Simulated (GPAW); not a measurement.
**Quasiparticle gap of TlBiS2 (R-3m) in GPAW**

How does a plane-wave GW calculation on TlBiS2 (R-3m) run from the first input to the gap?

Calculated with GPAW 26.7.0; LDA and many-body steps on it, plane waves.

### Step 1. The structure

Symmetry: R-3m, No. 166, trigonal system. Conventional cell: a = 4.104 Å, b = 4.104 Å, c = 21.872 Å, α = 90.00°, β = 90.00°, γ = 120.00°. Tl has 6 S at 3.16 Å nearest. Bi has 6 S at 2.83 Å nearest. S has 3 Bi at 2.83 Å and 3 Tl at 3.16 Å nearest. Farther neighbours and most contacts between anions are not listed.

The cell and positions come from the Crystallography Open Database and are kept as given unless a step says otherwise. Spin-orbit coupling is left out unless a step names it.

### Step 2. Ground state

This step: GPAW 26.7.0; DFT, LDA, plane waves, PAW.

The ground-state density comes first.

Contents of run.py:

```python
import json
import numpy as np
from gpaw.mpi import world
from ase import Atoms
from gpaw import GPAW, PW, FermiDirac

atoms = Atoms(['Tl', 'Bi', 'S', 'S'],
    cell=[[2.0520500000, 1.1847516199, 7.2906666667],
      [-2.0520500000, 1.1847516199, 7.2906666667],
      [0.0000000000, -2.3695032398, 7.2906666667]],
    scaled_positions=[[0.5000000000, 0.5000000000, 0.5000000000],
      [0.0000000000, 0.0000000000, 0.0000000000],
      [0.2624000000, 0.2624000000, 0.2624000000],
      [0.7376000000, 0.7376000000, 0.7376000000]],
    pbc=(True, True, True))
calc = GPAW(mode=PW(450),
    xc='LDA',
    kpts={'size': (6, 6, 6), 'gamma': True},
    occupations=FermiDirac(0.001),
    nbands=-8,
    convergence={'density': 1e-6, 'bands': -3},
    maxiter=100,
    txt='gs.txt')
atoms.calc = calc
res = {'energy': atoms.get_potential_energy()}
kpts = calc.get_ibz_k_points()
res['kpts'] = kpts
res['eigenvalues'] = [calc.get_eigenvalues(kpt=k) for k in range(len(kpts))]
res['n_electrons'] = calc.get_number_of_electrons()
calc.write('gs.gpw')

if world.rank == 0:
    with open('result.json', 'w') as f:
        json.dump(res, f, default=lambda x: x.tolist())
```

Launch:

```
> mpirun -n 4 gpaw python run.py
```

Numbers of over 12 decimals in the logs are rounded to 6 here.

What it wrote:

```text
__  _  _
 | _ |_)|_||  |
 |__||  | ||/\| - 26.7.0

Input parameters:
  mode=PW(ecut=450.000000),
  convergence={'density': 1e-06, 'bands': -3},
  kpts=MonkhorstPack(size=(6, 6, 6), gamma=True),
  maxiter=100,
  nbands=-8,
  occupations=Occupations(name='fermi-dirac', width=0.001, fixmagmom=False),
  xc=XC(name='LDA')
  [... matrices ...]
Diagonalizing LCAO Hamiltonian
Converting LCAO to pw mode

       S

       Tl

       S

       Bi

Atoms  # Å, Bohr magnetons
|   | symbol |         x |         y |         z |    initial magnetic moments |
| 0 |     Tl |  0.000000 |  0.000000 | 10.936000 | ( 0.0000,  0.0000,  0.0000) |
| 1 |     Bi |  0.000000 |  0.000000 |  0.000000 | ( 0.0000,  0.0000,  0.0000) |
| 2 |      S |  0.000000 |  0.000000 |  5.739213 | ( 0.0000,  0.0000,  0.0000) |
| 3 |      S | -0.000000 | -0.000000 | 16.132787 | ( 0.0000,  0.0000,  0.0000) |

Unit cell  # Å
| periodic |         x |         y |        z |  lengths |    angles |
|      yes |  2.052050 |  1.184752 | 7.290667 | 7.666053 | 31.052535 |
|      yes | -2.052050 |  1.184752 | 7.290667 | 7.666053 | 31.052535 |
|      yes |  0.000000 | -2.369503 | 7.290667 | 7.666053 | 31.052535 |

Number of symmetries: 12
Symmetry operations  # r_c * U_cc + t_c -> r_c
|    | kind |            matrix            |
|  0 |  E   |  1, 0, 0,  0, 1, 0,  0, 0, 1 |
|  1 |  σ   |  1, 0, 0,  0, 0, 1,  0, 1, 0 |
|  2 |  σ   |  0, 1, 0,  1, 0, 0,  0, 0, 1 |
|  3 |  C3  |  0, 1, 0,  0, 0, 1,  1, 0, 0 |
|  4 |  C3  |  0, 0, 1,  1, 0, 0,  0, 1, 0 |
|  5 |  σ   |  0, 0, 1,  0, 1, 0,  1, 0, 0 |
|  6 |  C2  |  0, 0,-1,  0,-1, 0, -1, 0, 0 |
|  7 |  S6  |  0, 0,-1, -1, 0, 0,  0,-1, 0 |
|  8 |  S6  |  0,-1, 0,  0, 0,-1, -1, 0, 0 |
|  9 |  C2  |  0,-1, 0, -1, 0, 0,  0, 0,-1 |
| 10 |  C2  | -1, 0, 0,  0, 0,-1,  0,-1, 0 |
| 11 |  i   | -1, 0, 0,  0,-1, 0,  0, 0,-1 |

BZ-sampling:
  Number of BZ points: 216
  Number of IBZ points: 32

  Monkhorst-Pack size: [6, 6, 6]
  Monkhorst-Pack shift: [0.083333, 0.083333, 0.083333]

K-points  # in reciprocal-cell coordinates
|     |                                coordinates |     weight |
|   0 | (  0.00000000,   0.00000000,   0.00000000) | 0.00462963 |
|   1 | (  0.16666667,   0.00000000,  -0.16666667) | 0.02777778 |
|   2 | (  0.16666667,   0.00000000,   0.00000000) | 0.02777778 |
|   3 | (  0.16666667,   0.16666667,  -0.16666667) | 0.02777778 |
|   4 | (  0.16666667,   0.16666667,   0.00000000) | 0.02777778 |
|   5 | (  0.16666667,   0.16666667,   0.16666667) | 0.00925926 |
|   6 | (  0.33333333,  -0.16666667,  -0.16666667) | 0.02777778 |
|   7 | (  0.33333333,   0.00000000,  -0.33333333) | 0.02777778 |
|   8 | (  0.33333333,   0.00000000,  -0.16666667) | 0.05555556 |
|   9 | (  0.33333333,   0.00000000,   0.00000000) | 0.02777778 |
| ... |                                            |            |
|  31 | (  0.50000000,   0.50000000,   0.50000000) | 0.00462963 |

Plane wave coefficients: 2328
Cutoff: 450.000000 eV

Spin-components: 1 (collinear spins)
Bands:           28
Projectors:      22
Spin-degeneracy: 2
Datatype:        complex128

  Storage: CPU
  Wave functions: 33_216_512 bytes (8_304_128 per core)
  Projectors: 35_589_120 bytes (8_897_280 per core)
  [... matrices ...]
Parallelization:
  kpt:    4
  domain: 1
  band:   1

Density:
  Valence electrons: 40.0
  Components: 1
  Grid points: [40 40 40]
  Charge: 0.0  # |e|

Potential:
  Grid points: [40 40 40]

species:
  Tl:
    name:    Thallium
    Z:       81.0
    valence: 13
    core:    68
    charge:  0.0  # [|e|]
    compensation charges:
      type: gauss
      rc: 0.38  # [Å]
      lmax: 2
    cutoffs:
      filter: 2.11  # [Å]
      core: 2.55  # [Å]
    projectors
    | kind |    occ | energy [eV] | rcut [Å] |
    |   6s |  2.000 |      -9.777 |    1.212 |
    |   6p |  1.000 |      -2.584 |    1.270 |
    |   5d | 10.000 |     -15.654 |    1.191 |
    |    s |        |      17.435 |    1.212 |
    |    p |        |      24.627 |    1.270 |
    |    d |        |      11.557 |    1.191 |

    Using partial waves for Tl as LCAO basis

  Bi:
    name:    Bismuth
    Z:       83.0
    valence: 15
    core:    68
    charge:  0.0  # [|e|]
    compensation charges:
      type: gauss
      rc: 0.38  # [Å]
      lmax: 2
    cutoffs:
      filter: 2.23  # [Å]
      core: 2.33  # [Å]
    projectors
    | kind |    occ | energy [eV] | rcut [Å] |
    |   6s |  2.000 |     -14.665 |    1.286 |
    |   6p |  3.000 |      -4.777 |    1.275 |
    |   5d | 10.000 |     -27.225 |    1.349 |
    |    s |        |      12.546 |    1.286 |
    |    p |        |      22.434 |    1.275 |
    |    d |        |      -0.013 |    1.349 |

    Using partial waves for Bi as LCAO basis

  S:
    name:    Sulfur
    Z:       16.0
    valence: 6
    core:    10
    charge:  0.0  # [|e|]
    compensation charges:
      type: gauss
      rc: 0.24  # [Å]
      lmax: 2
    cutoffs:
      filter: 1.77  # [Å]
      core: 1.66  # [Å]
    projectors
    | kind |    occ | energy [eV] | rcut [Å] |
    |   3s |  2.000 |     -17.278 |    0.974 |
    |   3p |  4.000 |      -7.106 |    0.979 |
    |    s |        |       9.933 |    0.974 |
    |    p |        |      20.105 |    0.979 |
    |    d |        |       0.000 |    0.900 |

    Using partial waves for S as LCAO basis

Reference energy: -1155935.353079  # eV

eigensolver:
  PPCG
  Converge bands: -3
  niter=2

density mixing:
  MSR1-Mixer
  Pratt-step length: 0.05
  Maximum mixing coefficient: 0.75
  Old densities: 10
  SVD Regularization: 0.005
  Good broyden scale: 1.0
  Trust region scale: 1.0
  Backstep threshold: 4.0
  History deletion threshold: 6.0
  Fourier metric: weight=20.0, sigma=0.015

occupation numbers:
  Fermi-Dirac:
    width: 0.0010  # eV

poisson solver:
  ecut: 3600.000000  # eV

xc functional:
  name: None

Initialization done in: 2.283 s

convergence criteria:
- Maximum integral of absolute [dens]ity change: 1e-06 electrons / valence electron
- Maximum [total energy] change in last 3 cyles: 0.0005 eV / valence electron
- Maximum integral of absolute [eigenst]ate change: 4e-08 eV^2 / valence electron
maximum number of iterations: 100

SCF iterations
|iter     |     time |      energy | eigst |  dens |
|iter:   1|  |  -20.327162 | +0.29 |       |
|iter:   2|  |  -20.117098 | -0.98 | -1.18 |
|iter:   3|  |  -19.502691 | -1.61 | -1.24 |
|iter:   4|  |  -19.494404 | -2.98 | -1.81 |
|iter:   5|  |  -19.494532c| -3.04 | -2.19 |
|iter:   6|  |  -19.492064c| -3.70 | -2.49 |
|iter:   7|  |  -19.492105c| -5.39 | -3.45 |
|iter:   8|  |  -19.492116c| -6.18 | -3.92 |
|iter:   9|  |  -19.492117c| -7.32 | -4.68 |
|iter:  10|  |  -19.492117c| -7.61c| -5.13 |
|iter:  11|  |  -19.492117c| -8.23c| -5.71 |
|iter:  12|  |  -19.492117c| -8.70c| -6.23c|

Converged in 12 steps
SCF loop duration: 26.952 s (2.246 s/step)
Energy contributions relative to reference atoms: (reference = -1155935.353079)
  [... matrices ...]
Energy contributions:
  Kinetic:          32.638380
  Coulomb:         -32.492343
  Zero:             -1.261695
  External:          0.000000
  Xc:              -18.376459
  Entropy:          -0.000000
  Spinorbit:         0.000000
  ----------------------------
  Free energy:     -19.492117
  Extrapolated:    -19.492117

dipole moment: (-0.000000, -0.000000, -85.707264)  # |e|*Ang

Fermi level: 5.580
Eigenvalues  # (at kpt = [0.000, 0.000, 0.000])
| band index |      eig [eV] | occ [0-2] |
|          0 |       -17.739 |     2.000 |
|        ... |               |           |
|         12 |        -3.656 |     2.000 |
|         13 |        -0.069 |     2.000 |
|         14 |         3.153 |     2.000 |
|         15 |         3.175 |     2.000 |
|         16 |         3.175 |     2.000 |
|         17 |         3.784 |     2.000 |
|         18 |         3.784 |     2.000 |
|         19 |         5.429 |     2.000 |
|         20 |         5.621 |     0.000 |
|         21 |         7.225 |     0.000 |
|         22 |         7.225 |     0.000 |
|         23 |        10.768 |     0.000 |
|         24 |        11.559 |     0.000 |
|         25 |        11.559 |     0.000 |
|         26 |        12.093 |     0.000 |
|         27 |        12.368 |     0.000 |

Gap: 0.192 eV
Transition (v -> c):
  (s=0, k=0, n=19, [0.00, 0.00, 0.00]) -> (s=0, k=0, n=20, [0.00, 0.00, 0.00])
No difference between direct/indirect transitions
# Writing to gs.gpw (mode='')
  [... matrices ...]
```

Elapsed: 31 s, on 4 MPI ranks of Arm Neoverse V1, shared host; peak memory 0.98 GiB.

This step gave:

```yaml
total_energy: -19.49 eV
gap: 0.1919 eV
k_of_the_valence_top: 0, 0, 0
k_of_the_conduction_bottom: 0, 0, 0
least_direct_gap: 0.1919 eV
```

The gap is direct, at Γ.

### Step 3. Empty states on the mesh, 4×4×4 mesh, 71 bands

The sums over transitions need many empty states on a uniform mesh; this step solves for them.

Contents of run.py:

```python
import json
import numpy as np
from gpaw.mpi import world
from gpaw import GPAW

calc = GPAW('gs.gpw').fixed_density(kpts={'size': (4, 4, 4), 'gamma': True},
    nbands=82,
    convergence={'bands': 71},
    txt='nscf.txt')
calc.write('full.gpw', mode='all')
res = {}
kpts = calc.get_ibz_k_points()
res['kpts'] = kpts
res['eigenvalues'] = [calc.get_eigenvalues(kpt=k) for k in range(len(kpts))]
res['n_electrons'] = calc.get_number_of_electrons()

if world.rank == 0:
    with open('result.json', 'w') as f:
        json.dump(res, f, default=lambda x: x.tolist())
```

Launch:

```
> mpirun -n 4 gpaw python run.py
```

What it wrote:

```text
Diagonalizing LCAO Hamiltonian
Converting LCAO to pw mode
convergence criteria:
- Maximum integral of absolute [eigenst]ate change: 4e-08 eV^2 / valence electron
maximum number of iterations: 100

SCF iterations
|iter     |     time |      energy | eigst |  dens |
|iter:   1|  |             | +3.51 |       |
|iter:   2|  |             | +2.29 |       |
|iter:   3|  |             | +1.25 |       |
[...]
|iter:  13|  |             | -6.26 |       |
|iter:  14|  |             | -6.92 |       |
|iter:  15|  |             | -7.42c|       |
SCF steps: 15
  __  _  _
 | _ |_)|_||  |
 |__||  | ||/\| - 26.7.0

Input parameters:
  mode=PW(ecut=450.000000),
  convergence={'bands': 71},
  gpts=array([40, 40, 40]),
  kpts=MonkhorstPack(size=(4, 4, 4), gamma=True),
  maxiter=100,
  nbands=82,
  occupations=Occupations(name='fermi-dirac', width=0.001, fixmagmom=False),
  parallel={},
  xc=XC(name='LDA')
# Writing to full.gpw (mode='all')
  [... matrices ...]

timing:  # [seconds]
  Total: 0.042  # ━━━━━━━━━━━━━━━━━━━━━━━━━━━━━━━━━━━━━━━━━━━━━━━━━━━━━━━━━━━
```

Run time: 54 s. Hardware: 4 MPI ranks; peak memory 1.1 GiB; 3.6 min of CPU time.

Numbers from this step:

- gap: 0.1919 eV
- k of the valence top: 0, 0, 0
- k of the conduction bottom: 0, 0, 0
- least direct gap: 0.1919 eV
- k points computed: 13
- lowest point of the top converged band, above the valence top: 28.59 eV

On this mesh the gap is 0.192 eV.

### Step 4. Screening and self-energy, 4×4×4 mesh, 61 bands, screening to 40 eV

Now the one-shot GW correction: screening in the RPA, then the self-energy of the levels asked for.

This step: G0W0 on LDA, plane waves, PAW.

Contents of run.py:

```python
import json
import numpy as np
from gpaw.mpi import world
from gpaw.response.g0w0 import G0W0

gw = G0W0('full.gpw',
    filename='gw',
    kpts=[0],
    bands=(18, 22),
    ecut=40,
    nbands=61,
    integrate_gamma='WS',
    ppa=True)
gw.calculate()
res = {mode: {k: v for k, v in r.items() if k != 'sigma_eskwn'}
       for mode, r in gw.all_results.items()}

if world.rank == 0:
    with open('result.json', 'w') as f:
        json.dump(res, f, default=lambda x: x.tolist())
```

Launch:

```
> mpirun -n 4 gpaw python run.py
```

What it wrote:

```text
Using integrator: PointIntegrator
FrequencyGridDescriptor(from 0.000+0.000j to 0.000+27.211j eV, 2 points)
Nonperiodic BCs:  [False False False]
Using integrator: PointIntegrator
FrequencyGridDescriptor(from 0.000+0.000j to 0.000+27.211j eV, 2 points)
Nonperiodic BCs:  [False False False]
  ___  _ _ _
 |   || | | |
 | | || | | |
 |__ ||_____|
 |___|

BZ k-points: Symmetries present (total): 12

  [... matrices ...]
64 k-points: 4 x 4 x 4 Monkhorst-Pack grid + [1/8,1/8,1/8]
13 k-points in the irreducible part of the Brillouin zone
       k-points in crystal coordinates                weights
   0:     0.00000000    0.00000000    0.00000000          1/64
   1:     0.25000000    0.00000000   -0.25000000          6/64
   2:     0.25000000    0.00000000    0.00000000          6/64
   3:     0.25000000    0.25000000   -0.25000000          6/64
   4:     0.25000000    0.25000000    0.00000000          6/64
   5:     0.25000000    0.25000000    0.25000000          2/64
   6:     0.50000000    0.00000000    0.00000000          3/64
   7:     0.50000000    0.25000000   -0.25000000          6/64
   8:     0.50000000    0.25000000    0.00000000         12/64
   9:     0.50000000    0.25000000    0.25000000          6/64
          ...
  12:     0.50000000    0.50000000    0.50000000          1/64

Distributing spins, k-points and bands (1 x 1 x 4) over 4 processes
Number of blocks: 1

Quasi particle states:
k-points (IBZ indices): [0]
Band range: (18, 22)
  [... matrices ...]
Computational parameters:
Plane wave cut-off: 40 eV
Number of bands: 61
Coulomb cutoff: None
Broadening: 0.1 eV

fxc modes: GW
Kernel: RPA
Using Godby-Needs plasmon-pole approximation:
  Fitting energy: i*E0, E0 = 1.000 Hartree
Summing all q:

Calculating screened Coulomb potential
No Coulomb truncation
FrequencyGridDescriptor(from 0.000+0.000j to 0.000+27.211j eV, 2 points)
Removing empty qpoint cache files...

Calculating chi0 body with:
    Ground state adapter containing:
    Number of spins: 1
    Number of kpoints: 64
    Number of irreducible kpoints: 13
    Number of completely occupied states: 20
    Number of partially occupied states: 20
    Occupied states memory: 19.53125 M / cpu

    Linear response parametrization:
    q_c: [0.0, 0.0, 0.0]
    Number of frequency points: 2
    Planewave cutoff: 40.0
    Number of bands: 61
    Number of planewaves: 61
    Broadening (eta): 1e-06
    comm.size: 4
    kncomm.size: 4
    blockcomm.size: 1

    Memory estimate of potentially large arrays:
        chi0_wGG: 0.113556 M / cpu
Integrating chi0 body.

Symmetries of q_c:
    Direct symmetries (Uq -> q): 12
    Indirect symmetries (TUq -> q): 0
In total 12 allowed symmetries.

  [... matrices ...]
13 groups of equivalent kpoints. 79.6875% reduction.

Integral kind: response function
Integrating chi0 head and wings.

Symmetries of q_c:
    Direct symmetries (Uq -> q): 12
    Indirect symmetries (TUq -> q): 0
In total 12 allowed symmetries.

  [... matrices ...]
13 groups of equivalent kpoints. 79.6875% reduction.

Integral kind: response function wings

Calculating chi0 body with:
    Ground state adapter containing:
    Number of spins: 1
    Number of kpoints: 64
    Number of irreducible kpoints: 13
    Number of completely occupied states: 20
    Number of partially occupied states: 20
    Occupied states memory: 19.53125 M / cpu

    Linear response parametrization:
[... the further q-points ...]

Results:
f:      Occupation numbers
eps:     KS-eigenvalues [eV]
vxc:     KS vxc [eV]
exx:     Exact exchange [eV]
sigma:   Self-energies [eV]
dsigma:  Self-energy derivatives
Z:       Renormalization factors
qp:      QP-energies [eV]

k-point 0 (0): (0.000, 0.000, 0.000)                GW
band       f     eps     vxc     exx   sigma  dsigma       Z      qp
                                                                   GW
  18   1.000   3.784 -15.379 -17.785   2.861  -0.321   0.757   4.128
  19   1.000   5.429 -16.386 -16.870   1.470  -0.278   0.783   6.201
  20   0.000   5.621 -12.633  -9.247  -2.389  -0.242   0.805   6.424
  21   0.000   7.225 -13.691  -9.710  -2.603  -0.251   0.800   8.326
```

The job ended after 2 min (4 MPI ranks; peak memory 2.8 GiB; 8.1 min of CPU time).

This step gave:

```yaml
g0w0_gap_on_the_points_computed: 0.2236 eV
least_direct_g0w0_gap_on_the_computed_points: 0.2236 eV
z_at_the_valence_top: 0.7827
z_at_the_conduction_bottom: 0.8053
starting_gap_on_the_mesh: 0.1919 eV
k_of_the_valence_top: 0, 0, 0
k_of_the_conduction_bottom: 0, 0, 0
```

The gap on the mesh goes from 0.19 eV to 0.22 eV, a correction of +0.03 eV.

Limits: finite bands, cutoff and mesh; model gap, bands may invert with spin-orbit coupling; no spin-orbit coupling. v1 is the top filled band, c1 the lowest empty one. The levels before and after the correction (eV, zero at the valence-band top of each column):

```
           conduction bottom  valence top
Kohn-Sham               0.19         0.00
     G0W0               0.22         0.00
```

```
           level  energy (eV)
Kohn-Sham   Γ v2       -1.645
Kohn-Sham   Γ v1        0.000
Kohn-Sham   Γ c1        0.192
Kohn-Sham   Γ c2        1.796
     G0W0   Γ v2       -2.073
     G0W0   Γ v1        0.000
     G0W0   Γ c1        0.224
     G0W0   Γ c2        2.126
```

### Step 5. Where the time went

Times are wall times on 4 MPI ranks of Arm Neoverse V1, shared host, good to a factor of about two.

```
                     step   time  share  memory (GiB)
             ground state   31 s   15 %          0.98
 empty states on the mesh   54 s   26 %           1.1
screening and self-energy  2 min   59 %           2.8
```

### Step 6. Results

| Property | Result |
| --- | --- |
| LDA gap | 0.19 eV, direct |
| G0W0 gap on the mesh | 0.22 eV |
| GW settings | 4×4×4 mesh, 61 bands, screening to 40 eV, Godby-Needs plasmon pole |
| known limits | not at the basis limit; model gap, bands may invert with spin-orbit coupling; no spin-orbit coupling |

In words: G0W0 moves the gap on the mesh from 0.19 eV to 0.22 eV (+0.03 eV), with Z of 0.78 and 0.81 at the edges. Only 1 of the mesh's irreducible points was corrected, so a valley elsewhere could overtake. The dearest step here is «screening and self-energy». Bands and cutoff are finite, so the gap is not at the basis limit. The miss can reach some tenths of an eV and take either sign; the mesh is an error of its own. These stock PAW sets were not made for GW. In the G0W0 run levels were corrected at 1 k point alone, so a gap called «on the mesh» is the least over those, and an edge elsewhere would be missed. Where an edge is built on 6p states of lead, bismuth or thallium, scalar-relativistic gaps usually stand too wide, by a few tenths to over one eV. With atoms this heavy and so narrow a gap, spin-orbit coupling can invert the bands. These scalar-relativistic gaps are then model values, not to be set against experiment, and a spin-orbit change taken from DFT can't simply be added.

[Paths, hosts, dates, memory and timing lines, banners, echoed tables and standing remarks are left out of the program output.]

[Logs are printed without paths, hosts, clocks, repeated set-up lines and the standing remarks that a program may print on its own settings, such as how far it seeks lower states.]

[Runs of the session that timed out or met a known fault of the program may be left out.]

[Hosts, paths, dates, database ids (printed as entryN), source tags and the programs' standing remarks are cut or masked in the printed files.]
